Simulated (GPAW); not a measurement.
CaO (Fm-3m), treated twice.

```
Ca O
1.0
     0.00000    2.40356    2.40356
     2.40356    0.00000    2.40356
     2.40356    2.40356    0.00000
Ca O
1 1
Direct
  0.00000 0.00000 0.00000
  0.50000 0.50000 0.50000
```

The cell and positions are those that the Materials Project relaxed with its own functionals (PBE, PBE+U or r2SCAN), kept fixed.

The first (GPAW, G0W0 on PBE, PAW, 6×6×6 mesh, 145 bands, screening to 175 eV, Godby-Needs plasmon pole) moved the gap on the mesh from 3.69 eV to 6.15 eV.

Question: What gap does the second give (GPAW, G0W0 with rALDA vertex on PBE, PAW, 6×6×6 mesh, 67 bands, screening to 105 eV, Godby-Needs plasmon pole)?

6.16 eV, that is +0.01 eV from the first. 

These stock PAW sets were not made for GW.

In the G0W0 with rALDA vertex run levels were corrected at 2 k points alone, so a gap called «on the mesh» is the least over those, and an edge elsewhere would be missed.

Measured cost of this study's runs, whether or not they are used above (GPAW, PBE, CaO, 2 atoms, k-mesh 6×6×6, cutoff 600 eV), all on 8 MPI ranks of AMD EPYC 9R45 (Zen 5), shared host:

| run | bands | screening cutoff | frequencies | wall time |
| --- | --- | --- | --- | --- |
| states at fixed density | 155 | – | – | 3.7 s |
| GW | 145 | 175 eV | plasmon pole | 1.7 min |
| GW | 67 | 105 eV | plasmon pole | 19 s |

Each time is that of one step. Some steps read the files of earlier runs, which need not all be listed here.

[Paths, hosts, dates, memory and timing lines, banners, echoed tables and standing remarks are left out of the program output.]

[Logs are printed without paths, hosts, clocks, repeated set-up lines and the standing remarks that a program may print on its own settings, such as how far it seeks lower states.]

[Runs of the session that timed out or met a known fault of the program may be left out.]

[Hosts, paths, dates, database ids (printed as entryN), source tags and the programs' standing remarks are cut or masked in the printed files.]
